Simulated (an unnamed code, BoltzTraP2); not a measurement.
## ThSeO: band edges against volume

Aim: follow the gap, extrema and masses of ThSeO with volume.

Calculated with the unnamed code; DFT LDA, scalar-relativistic, plane waves, PAW.

**1. The starting structure**

Symmetry: P4/nmm, No. 129, tetragonal system. Conventional cell: a = 4.038 Å, b = 4.038 Å, c = 7.030 Å, α = 90.00°, β = 90.00°, γ = 90.00°. Nearest to Th lie 4 O at 2.38 Å and 6 Se at 3.15 to 3.87 Å and 4 Th at 3.82 Å. Se has 6 Th at 3.15 to 3.87 Å nearest. Nearest to O lie 4 Th at 2.38 Å. Farther neighbours and most contacts between anions are not listed.

**2. The cell as tabulated**

The cell keeps its given size, so that the results do not carry the functional's error in volume. The ions relax in it.

input.yaml

```yaml
crystal:
  lattice:
    - [4.038, 0.0, 0.0]
    - [0.0, 4.038, 0.0]
    - [0.0, 0.0, 7.03]
  atoms:
    - { symbol: Th, position: [0.0, 0.5, 0.18] }
    - { symbol: Th, position: [0.5, 0.0, 0.82] }
    - { symbol: Se, position: [0.0, 0.5, 0.63] }
    - { symbol: Se, position: [0.5, 0.0, 0.37] }
    - { symbol: O, position: [0.0, 0.0, 0.0] }
    - { symbol: O, position: [0.5, 0.5, 0.0] }
kpoints:
  mp_grid: { grid: [8, 8, 4] }
hamiltonian:
  xc: lda
scf:
  occupations: { method: gaussian, width: 0.02 }
output:
  forces: true
  stress: true
  eigenvalues: true
  populations: true
relax:
  adjacent_minimum: "off"
  f_tol: 0.001
  max_steps: 60
```

Run with:

```console
dft run input.yaml --threads 4 --pin off --max-ram 9216MiB --backend cpu --events-out ev --progress --plain --runs-dir out
```

Numbers of over 12 decimals in the logs are rounded to 6 here.

The program printed:

```text
Warning: output.stress: scf.convergence.dr2_threshold = 1e-9 eV (the default of a walk held to its f_tol) is looser than the 6e-10 eV advised for a printed stress (1e-10 eV for each atom of the cell: 6). What an SCF threshold leaves in a stress goes as its square root, and in the free energy as the threshold itself, and one threshold admits the most on a small cell: [figures from the program's tests cut] Every solve  [...]
Th: projections on atomic orbitals take those of the free atom [Xe 4f14 5d10] 5f0 6s2 6p6 6d2 7s2, of charge +0.00 (hamiltonian.pseudopotentials.projection_atoms); the dataset's partial waves leave at most 9.8e-5 of an orbital's norm unspanned inside its sphere
Engine: dft, aarch64-unknown-linux-gnu
Pseudopotentials: kind: paw
Pseudopotential: Th, paw, valence charge 12, recommended cutoff 420 eV (normal), Th.paw
Pseudopotential: Se, paw, valence charge 16, recommended cutoff 420 eV (normal), Se.paw
Pseudopotential: O, paw, valence charge 6, recommended cutoff 420 eV (normal), O.paw
Functional definition: SPW92
  exchange = slater_x
  correlation = pw_c
Crystal: 6 atoms, lattice volume = 114.627 Å³
Basis set: ecut = 420 eV, 2255 PW (Γ)
Bands: 41, of which v1, the nominal top of the filled ones, is band 34 counted from 1 (33 counted from 0)
Symmetry: 16 space group operations
Space group: P4/nmm (ITA 129), of the structure as read, at distance tolerance 4.9e-5 Å
k-points: 45 of 256
Non-local potential: Th, projectors of the file, l = 0: 3, l = 1: 2, l = 2: 2, l = 3: 3
Non-local potential: Se, projectors of the file, l = 0: 2, l = 1: 2, l = 2: 3, l = 3: 1
Non-local potential: O, projectors of the file, l = 0: 2, l = 1: 2, l = 2: 1
PAW form: soft (Blöchl's): semilocal exchange-correlation on the pseudo side does not see the compensation charge
PAW frozen core: Th, regenerated for the run's functional, and the local potential with it (the file was generated under x = pbe(κ = 0.804, μ = 0.219515), c = pbe(β = 0.066725))
PAW frozen core: Se, regenerated for the run's functional, and the local potential with it (the file was generated under x = pbe(κ = 0.804, μ = 0.219515), c = pbe(β = 0.066725))
PAW frozen core: O, regenerated for the run's functional, and the local potential with it (the file was generated under x = pbe(κ = 0.804, μ = 0.219515), c = pbe(β = 0.066725))
PAW one-centre angular grid: Th, 590 points (default); XC on 64 Gauss nodes
PAW one-centre angular grid: Se, 590 points (default); XC on 64 Gauss nodes
PAW one-centre angular grid: O, 110 points (default); XC on 64 Gauss nodes
Initial density: superposition of atomic densities (neutral atoms: chi_scale 0, normalization atom), corrected by the library's trained network
Initial wavefunctions: pseudopotential atomic-orbital guess
Functional: x = slater, c = lda
SCF iter   1: F=—  HF=-37634.701347 eV  |F-HF|=—  |Δ(HF+E_count)|=         —  Δρ=1.10e-2  dr2=1.13e-1  ethr=1.77e-3  ⟨swp⟩=5.7  Hψ=7245  notcnv=0
preconditioner: auto → Resta (q_TF=auto, 2.501 Å⁻¹)  ε∞=4.8  [insulator: Δε(μ)=0.645 eV  Ē_g=11.731 eV  σ=0.020 eV  W_gap=1.00  n_scr=36 (ndim 8)  ℏωp=23.0 eV  f_vac=0.000  D(μ)=0.00/eV (n_scr^D=0)  ε∞_Penn≈4.8]
SCF iter   2: F=—  HF=-37634.681560 eV  |F-HF|=—  |Δ(HF+E_count)|=   1.98e-2  Δρ=4.66e-3  dr2=1.25e-2  ethr=1.65e-4  ⟨swp⟩=3.0  Hψ=3601  notcnv=0  defer=95
SCF iter   3: F=—  HF=-37634.679791 eV  |F-HF|=—  |Δ(HF+E_count)|=   1.77e-3  Δρ=2.18e-3  dr2=2.23e-3  ethr=1.84e-5  ⟨swp⟩=2.1  Hψ=2880  notcnv=0  defer=95
SCF iter   4: F=—  HF=-37634.679922 eV  |F-HF|=—  |Δ(HF+E_count)|=   1.31e-4  Δρ=3.87e-4  dr2=1.01e-4  ethr=3.28e-6  ⟨swp⟩=2.2  Hψ=2802  notcnv=0  defer=95
SCF iter   5: F=—  HF=-37634.679927 eV  |F-HF|=—  |Δ(HF+E_count)|=   4.78e-6  Δρ=6.97e-5  dr2=5.71e-6  ethr=1.48e-7  ⟨swp⟩=2.0  Hψ=3280  notcnv=0  defer=95
SCF iter   6: F=—  HF=-37634.679926 eV  |F-HF|=—  |Δ(HF+E_count)|=   6.27e-7  Δρ=1.82e-5  dr2=3.10e-7  ethr=8.39e-9  ⟨swp⟩=2.0  Hψ=3334  notcnv=0  defer=95
SCF iter   7: F=-37634.679926 eV  HF=-37634.679926 eV  |F-HF|=3.28e-9  |Δ(HF+E_count)|=   6.69e-8  Δρ=3.41e-6  dr2=1.61e-8  ethr=1.47e-10  ⟨swp⟩=10.8  Hψ=8418  notcnv=0
SCF 1 converged in 7 iterations: F = -37634.679926 eV  dr2 = 1.61e-8
  greatest PAW one-centre occupation: 1.000 electrons in one spin orbital (limit 2), on the Se atom at site 3 (counted from 0), in its partial waves of l = 2
relax step   1: F+E_penalty+E_count = -37634.67992625 eV  Δ(F+E_penalty+E_count) = +0.000e0 eV  max|allowed force component| = 9.484e-1 eV/Å  Δτ_max = 0.0000 Å  (7 SCF iters, dr2 threshold 1.00e-7 eV, accepted)
Initial density: handed on by an earlier stage of this run
Initial wavefunctions: those handed on with the density
iter 1 solved again at ethr=4.97e-4 eV; its pass at ethr=3.10e-3 eV (dr2=3.38e-1 eV) is discarded
SCF iter   1: F=—  HF=-37634.507105 eV  |F-HF|=—  |Δ(HF+E_count)|=         —  Δρ=1.79e-2  dr2=3.34e-1  ethr=4.97e-4  ⟨swp⟩=1.0  Hψ=8729  notcnv=0  defer=35
preconditioner: auto → Resta (q_TF=auto, 2.501 Å⁻¹)  ε∞=4.9  [insulator: Δε(μ)=0.434 eV  Ē_g=11.619 eV  σ=0.020 eV  W_gap=1.00  n_scr=36 (ndim 8)  ℏωp=23.0 eV  f_vac=0.000  D(μ)=0.00/eV (n_scr^D=0)  ε∞_Penn≈4.9]
SCF iter   2: F=—  HF=-37634.429287 eV  |F-HF|=—  |Δ(HF+E_count)|=   7.78e-2  Δρ=7.90e-3  dr2=4.23e-2  ethr=4.91e-4  ⟨swp⟩=2.6  Hψ=2559  notcnv=0  defer=35
SCF iter   3: F=—  HF=-37634.418446 eV  |F-HF|=—  |Δ(HF+E_count)|=   1.08e-2  Δρ=3.69e-3  dr2=9.87e-3  ethr=6.22e-5  ⟨swp⟩=3.1  Hψ=3603  notcnv=0  defer=98
SCF iter   4: F=—  HF=-37634.416986 eV  |F-HF|=—  |Δ(HF+E_count)|=   1.46e-3  Δρ=8.76e-4  dr2=7.33e-4  ethr=1.45e-5  ⟨swp⟩=2.2  Hψ=2707  notcnv=0  defer=98
SCF iter   5: F=—  HF=-37634.417145 eV  |F-HF|=—  |Δ(HF+E_count)|=   1.60e-4  Δρ=1.78e-4  dr2=3.89e-5  ethr=1.08e-6  ⟨swp⟩=2.0  Hψ=2454  notcnv=0  defer=98
SCF iter   6: F=-37634.417129 eV  HF=-37634.417130 eV  |F-HF|=1.64e-6  |Δ(HF+E_count)|=   1.50e-5  Δρ=5.75e-5  dr2=3.26e-6  ethr=5.72e-8  ⟨swp⟩=12.0  Hψ=9111  notcnv=0
SCF 2 converged in 6 iterations: F = -37634.417129 eV  dr2 = 3.26e-6
relax step   2: F+E_penalty+E_count = -37634.41712866 eV  Δ(F+E_penalty+E_count) = +2.628e-1 eV  max|allowed force component| = 2.160e0 eV/Å  Δτ_max = 0.1683 Å  (6 SCF iters, dr2 threshold 5.62e-5 eV, rejected (line search))
SCF iter   1: F=—  HF=-37634.792633 eV  |F-HF|=—  |Δ(HF+E_count)|=         —  Δρ=1.25e-2  dr2=1.70e-1  ethr=2.30e-3  ⟨swp⟩=6.1  Hψ=5832  notcnv=0
preconditioner: auto → Resta (q_TF=auto, 2.501 Å⁻¹)  ε∞=4.8  [insulator: Δε(μ)=0.695 eV  Ē_g=11.757 eV  σ=0.020 eV  W_gap=1.00  n_scr=36 (ndim 8)  ℏωp=23.0 eV  f_vac=0.000  D(μ)=0.00/eV (n_scr^D=0)  ε∞_Penn≈4.8]
SCF iter   2: F=—  HF=-37634.752952 eV  |F-HF|=—  |Δ(HF+E_count)|=   3.97e-2  Δρ=5.39e-3  dr2=1.87e-2  ethr=2.51e-4  ⟨swp⟩=2.8  Hψ=3048  notcnv=0  defer=87
SCF iter   3: F=—  HF=-37634.747901 eV  |F-HF|=—  |Δ(HF+E_count)|=   5.05e-3  Δρ=2.36e-3  dr2=3.89e-3  ethr=2.75e-5  ⟨swp⟩=3.7  Hψ=3421  notcnv=0  defer=87
SCF iter   4: F=—  HF=-37634.747346 eV  |F-HF|=—  |Δ(HF+E_count)|=   5.56e-4  Δρ=6.19e-4  dr2=3.24e-4  ethr=5.73e-6  ⟨swp⟩=2.0  Hψ=2738  notcnv=0  defer=87
SCF iter   5: F=—  HF=-37634.747438 eV  |F-HF|=—  |Δ(HF+E_count)|=   9.28e-5  Δρ=1.47e-4  dr2=2.55e-5  ethr=4.77e-7  ⟨swp⟩=2.0  Hψ=3036  notcnv=0  defer=87
SCF iter   6: F=—  HF=-37634.747433 eV  |F-HF|=—  |Δ(HF+E_count)|=   4.94e-6  Δρ=4.47e-5  dr2=1.87e-6  ethr=3.74e-8  ⟨swp⟩=2.0  Hψ=3368  notcnv=0  defer=87
SCF iter   7: F=—  HF=-37634.747433 eV  |F-HF|=—  |Δ(HF+E_count)|=   2.50e-7  Δρ=1.24e-5  dr2=2.01e-7  ethr=2.75e-9  ⟨swp⟩=2.0  Hψ=3289  notcnv=0  defer=87
SCF iter   8: F=-37634.747433 eV  HF=-37634.747433 eV  |F-HF|=2.47e-9  |Δ(HF+E_count)|=   3.20e-8  Δρ=2.16e-6  dr2=7.49e-9  ethr=1.47e-10  ⟨swp⟩=11.1  Hψ=7443  notcnv=0
SCF 3 converged in 8 iterations: F = -37634.747433 eV  dr2 = 7.49e-9
relax step   3: F+E_penalty+E_count = -37634.74743325 eV  Δ(F+E_penalty+E_count) = -6.751e-2 eV  max|allowed force component| = 1.773e-2 eV/Å  Δτ_max = 0.0569 Å  (8 SCF iters, dr2 threshold 1.00e-7 eV, accepted)
[...]
relax step   4: F+E_penalty+E_count = -37634.74749352 eV  Δ(F+E_penalty+E_count) = -6.027e-5 eV  max|allowed force component| = 8.143e-3 eV/Å  Δτ_max = 0.0018 Å  (5 SCF iters, dr2 threshold 1.97e-8 eV, accepted)
[...]
relax step   5: F+E_penalty+E_count = -37634.74750194 eV  Δ(F+E_penalty+E_count) = -8.426e-6 eV  max|allowed force component| = 4.914e-3 eV/Å  Δτ_max = 0.0009 Å  (5 SCF iters, dr2 threshold 4.14e-9 eV, accepted)
[...]
relax step   6: F+E_penalty+E_count = -37634.74750314 eV  Δ(F+E_penalty+E_count) = -1.193e-6 eV  max|allowed force component| = 3.025e-5 eV/Å  Δτ_max = 0.0002 Å  (4 SCF iters, dr2 threshold 5.09e-9 eV, accepted)
iter 1 solved again at ethr=1.37e-12 eV; its pass at ethr=3.10e-3 eV (dr2=9.29e-10 eV) is discarded
SCF iter   1: F=—  HF=-37634.747503 eV  |F-HF|=—  |Δ(HF+E_count)|=         —  Δρ=1.20e-6  dr2=9.28e-10  ethr=1.37e-12  ⟨swp⟩=2.0  Hψ=5421  notcnv=0
SCF iter   2: F=-37634.747503 eV  HF=-37634.747503 eV  |F-HF|=4.37e-11  |Δ(HF+E_count)|=  5.09e-11  Δρ=6.82e-7  dr2=2.95e-10  ethr=1.36e-12  ⟨swp⟩=3.8  Hψ=5211  notcnv=0
SCF 7 converged in 2 iterations: F = -37634.747503 eV  dr2 = 2.95e-10
relax step   7: F+E_penalty+E_count = -37634.74750314 eV  Δ(F+E_penalty+E_count) = -1.382e-10 eV  max|allowed force component| = 3.358e-5 eV/Å  Δτ_max = 0.0000 Å  (2 SCF iters, accepted)
SCF converged after 2 iterations
Free energy (F): -37634.747503 eV
Harris-Foulkes:  -37634.747503 eV  (|F-HF|=4.37e-11)
Internal energy: -37634.747503 eV  (E = F + TS)
E sigma→0 (E₀):  -37634.747503 eV
Fermi energy:    13.386545 eV
--- Per-component energies (eV) ---
  E_band       = -609.057524
  E_kinetic    = 1044.715969
  E_local      = -5745.921301  (includes V_loc(G=0)·N_el)
  E_nonlocal   = -757.811004
  E_hartree    = 2670.117180
  E_xc         = -1129.966076
  E_vxc        = -747.751616  (∫ρ·V_xc dr)
  E_paw        = -27327.075887  (= ΣΔE_a)
  E_vpaw       = 257.472225  (= ΣTr[D̂ρ^β])
  E_aug_tail   = 0.003707  (compensation charges beyond the density's cutoff)
  E_ewald      = -6393.920416
  E_core_change = 5.110326  (= ΣΔE_core)
  E_smearing   = -0.000000  (= −TS)
  E_closure    = 0.000000  (closes the sum)
  Σ components = -37634.747503   (vs F -37634.747503, Δ=0.00e0)
--- Forces (eV/Å), atoms counted from 1 ---
  atom   1  Th     0.00000000     0.00000000     0.00003358
  atom   2  Th     0.00000000     0.00000000    -0.00003358
  atom   3  Se     0.00000000     0.00000000     0.00003012
  atom   4  Se     0.00000000     0.00000000    -0.00003012
  atom   5  O      0.00000000     0.00000000     0.00000000
  atom   6  O      0.00000000     0.00000000    -0.00000000
  max |Σ_I F_I| component: 8.33e-17 eV/Å
--- Stress (GPa, compression-positive) ---
       -6.066176       0.000000       0.000000
        0.000000      -6.066176       0.000000
        0.000000       0.000000      -5.080335
  P = ⅓ Tr σ = -5.7376 GPa (-57.376 kbar)
--- Band table (eV; the first three rows and the last of 45) ---
  k-point 0: bands = [... 30 lower, 11.0511, 12.7711, 13.0232, 13.0232, 13.7495, 14.8843, 15.2587, 15.6123, ... 3 higher]
  k-point 1: bands = [... 30 lower, 11.2333, 12.2203, 12.8085, 12.8085, 13.9169, 14.7266, 15.2626, 15.6977, ... 3 higher]
  k-point 2: bands = [... 30 lower, 11.4649, 11.5102, 12.5445, 12.5445, 14.2789, 14.3729, 15.2668, 15.7771, ... 3 higher]
  k-point 44: bands = [... 30 lower, 11.4675, 11.4675, 11.6880, 11.6880, 15.4250, 15.4250, 15.6100, 15.6100, ... 3 higher]
--- Relaxed structure (7 steps of the walk, 6 accepted, 0 SCFs on fresh bases) ---
  F+E_penalty+E_count = -37634.74750314 eV   max|allowed force component| = 3.358e-5 eV/Å
  atoms:
    - { symbol: Th, position: [0, 0.5, 0.185339] }
    - { symbol: Th, position: [0.5, 0, 0.814661] }
    - { symbol: Se, position: [0, 0.5, 0.638493] }
    - { symbol: Se, position: [0.5, 0, 0.361507] }
    - { symbol: O, position: [0, 0, -1.6386412635360574e-19] }
    - { symbol: O, position: [0.5, 0.5, -1.6386412635360574e-19] }
--- Löwdin populations: 6 sites ---
  site symbol       q [e]
     0     Th     11.2272
     1     Th     11.2272
     2     Se     16.2548
     3     Se     16.2548
     4      O      6.4532
     5      O      6.4532
  spilling = 0.001905 (of n_electrons = 68.000000)
```

The job ended after 19 s (4 threads of Arm Neoverse V2, shared host; peak memory 0.57 GiB).

The steps of the relaxation:

```csv
step,energy less that of the first step (eV),largest force component (eV/Å)
1,0.0000,0.9484
2,0.2628,2.1604
3,-0.0675,0.0177
4,-0.0676,0.0081
5,-0.0676,0.0049
6,-0.0676,0.0000
7,-0.0676,0.0000
```

Relaxation step 2 was tried and not accepted.

Forces are held to the 16 operations that the run works with; a distortion that breaks them can't arise in this run.

The atoms that moved most (Å):

| atom | dx | dy | dz | length |
| --- | --- | --- | --- | --- |
| Se4 | 0.000 | 0.000 | -0.060 | 0.060 |
| Se3 | 0.000 | 0.000 | 0.060 | 0.060 |
| Th2 | 0.000 | 0.000 | -0.038 | 0.038 |
| Th1 | 0.000 | 0.000 | 0.038 | 0.038 |

Final coordinates:

```xyz
6
Lattice="4.0380 0.0000 0.0000 0.0000 4.0380 0.0000 0.0000 0.0000 7.0300" Properties=species:S:1:pos:R:3 pbc="T T T"
Th    0.0000    2.0190    1.3029
Th    2.0190    0.0000    5.7271
Se    0.0000    2.0190    4.4886
Se    2.0190    0.0000    2.5414
O     0.0000    0.0000    0.0000
O     2.0190    2.0190    0.0000
```

Numbers from this step:

```
free energy                         : -37634.7475 eV
pressure                            : -5.738 GPa
energy per atom                     : -6272.4579 eV
volume per atom                     : 19.10 Å³/atom
VBM k                               : 0, 0, 0
CBM k                               : 0, 0, 0
gap on the ground-state mesh        : 0.7263 eV
direct gap on the ground-state mesh : 0.7263 eV
```

The relaxation ends 11 meV an atom lower, with a largest force component of 3.4e-5 eV/Å.

**3. Curvature at the band edges**

Central differences along 13 directions give the curvature at each extremum. Two step lengths are used, which the caption names.

input.yaml

```yaml
crystal:
  lattice:
    - [4.038, 0.0, 0.0]
    - [0.0, 4.038, 0.0]
    - [0.0, 0.0, 7.03]
  atoms:
    - { symbol: Th, position: [0.0, 0.5, 0.1853393609] }
    - { symbol: Th, position: [0.5, 0.0, 0.8146606391] }
    - { symbol: Se, position: [0.0, 0.5, 0.6384934241] }
    - { symbol: Se, position: [0.5, 0.0, 0.3615065759] }
    - { symbol: O, position: [0.0, 0.0, 0.0] }
    - { symbol: O, position: [0.5, 0.5, 0.0] }
kpoints:
  mp_grid: { grid: [8, 8, 4] }
hamiltonian:
  xc: lda
scf:
  occupations: { method: gaussian, width: 0.01 }
  n_extra_bands: 12
output:
  eigenvalues: true
  eigenstates:
    kpoints:
      - [0.0, 0.0, 0.0]
      - [0.005141341, 0.0, 0.0]
      - [0.0, 0.005141341, 0.0]
      - [0.0, 0.0, 0.008950874]
      - [0.003635477, 0.003635477, 0.0]
      - [0.003635477, -0.003635477, 0.0]
      - [0.003635477, 0.0, 0.006329224]
      - [0.003635477, 0.0, -0.006329224]
      [... 98 more points cut here ...]
checkpoint:
  read: start.run
  write: ck
  compress: false
  write_wavefunctions: false
  write_every: 100000
```

The program printed:

```text
[...]
Crystal: 6 atoms, lattice volume = 114.627 Å³
Basis set: ecut = 420 eV, 2255 PW (Γ)
Bands: 46, of which v1, the nominal top of the filled ones, is band 34 counted from 1 (33 counted from 0)
Symmetry: 16 space group operations
[...]
k-points: 45 of 256
[...]
SCF iter   1: F=—  HF=-37634.747503 eV  |F-HF|=—  |Δ(HF+E_count)|=         —  Δρ=8.96e-7  dr2=5.25e-10  ethr=1.16e-7  ⟨swp⟩=4.0  Hψ=13412  notcnv=0
eigensolver tolerance schedule: the retry pair's looser diagonalisation over-reported the residual by 150535.35 of it (diagonalisation noise at an unbounded share of the residual, at the tolerance the schedule requests for it); recorded, not acted on — ethr = c·dr2/N_el stays at c = 1.0e-1
[...]
SCF iter   2: F=-37634.747503 eV  HF=-37634.747503 eV  |F-HF|=3.64e-10  |Δ(HF+E_count)|=   7.07e-8  Δρ=6.34e-7  dr2=4.17e-10  ethr=1.00e-12  ⟨swp⟩=7.0  Hψ=8635  notcnv=0
SCF 1 converged in 2 iterations: F = -37634.747503 eV  dr2 = 4.17e-10
[...]
NSCF: frozen V_eff on 106 k-points
SCF converged after 2 iterations
Free energy (F): -37634.747503 eV
[...]
Internal energy: -37634.747503 eV  (E = F + TS)
E sigma→0 (E₀):  -37634.747503 eV
Fermi energy:    13.386403 eV
[...]
--- Band table (eV; the first three rows and the last of 45) ---
  k-point 0: bands = [... 30 lower, 11.0511, 12.7711, 13.0232, 13.0232, 13.7495, 14.8843, 15.2587, 15.6123, ... 8 higher]
  k-point 1: bands = [... 30 lower, 11.2333, 12.2203, 12.8085, 12.8085, 13.9169, 14.7266, 15.2626, 15.6977, ... 8 higher]
  k-point 2: bands = [... 30 lower, 11.4649, 11.5102, 12.5445, 12.5445, 14.2789, 14.3729, 15.2668, 15.7771, ... 8 higher]
  k-point 44: bands = [... 30 lower, 11.4675, 11.4675, 11.6880, 11.6880, 15.4250, 15.4250, 15.6100, 15.6100, ... 8 higher]
```

Run time: 6.6 s. Hardware: 4 threads; peak memory 0.58 GiB.

Numbers from this step:

```
gap                             : 0.7263 eV
least direct gap at the extrema : 0.7263 eV
```

Principal masses from central differences at 0.008 and 0.03 1/Å; none where several bands meet, where no mass tensor could be fitted or where the gap at the point is too small for a parabola. Band extrema:

```csv
band,point,k1,k2,k3,valleys in the zone,degeneracy,E - E_VBM (eV),direct gap there (eV),m1 (m_e),m2 (m_e),m3 (m_e),DOS mass of one valley (m_e),conductivity mass (m_e),non-parabolicity (1/eV)
conduction,Γ,0,0,0,1,1,0.7263,0.7263,0.381,0.381,1.08,0.539,0.486,-
valence,Γ,0,0,0,1,2,0,0.7263,-,-,-,-,-,-
```

Cartesian directions of the cell. Directional masses, by row:

| band | point | branch from the edge | offset from the edge (eV) | m along 100 (m_e) | m along 010 (m_e) | m along 001 (m_e) | m along 110 (m_e) | m along 101 (m_e) | m along 011 (m_e) | m along 111 (m_e) |
| --- | --- | --- | --- | --- | --- | --- | --- | --- | --- | --- |
| conduction | Γ | 1 | 0 | 0.381 | 0.381 | 1.08 | 0.381 | 0.563 | 0.563 | 0.486 |
| valence | Γ | 1 | 0 | 0.459 | 0.459 | 0.768 | 0.776 | 0.574 | 0.574 | 0.772 |
| valence | Γ | 2 | 0 | 0.187 | 0.187 | 0.768 | 0.16 | 0.3 | 0.3 | 0.218 |

The band alignment (eV, zero at the valence-band maximum):

```csv
,energy (eV)
conduction Γ,0.73
valence Γ,0.00
valence Γ,0.00
```

The refined gap is 0.726 eV, within a few meV of the value on the ground-state mesh. Spin–orbit coupling is left out, and with these heavy atoms it can move the edges and change the masses.

(Continued in part 2 of 3.)

[Launcher and loader lines and one remark on files are left out of these logs.]

[Logs are printed without paths, hosts, clocks, repeated set-up lines and the standing remarks that a program may print on its own settings, such as how far it seeks lower states.]

[Hosts, paths, dates, database ids (printed as entryN), source tags and the programs' standing remarks are cut or masked in the printed files.]
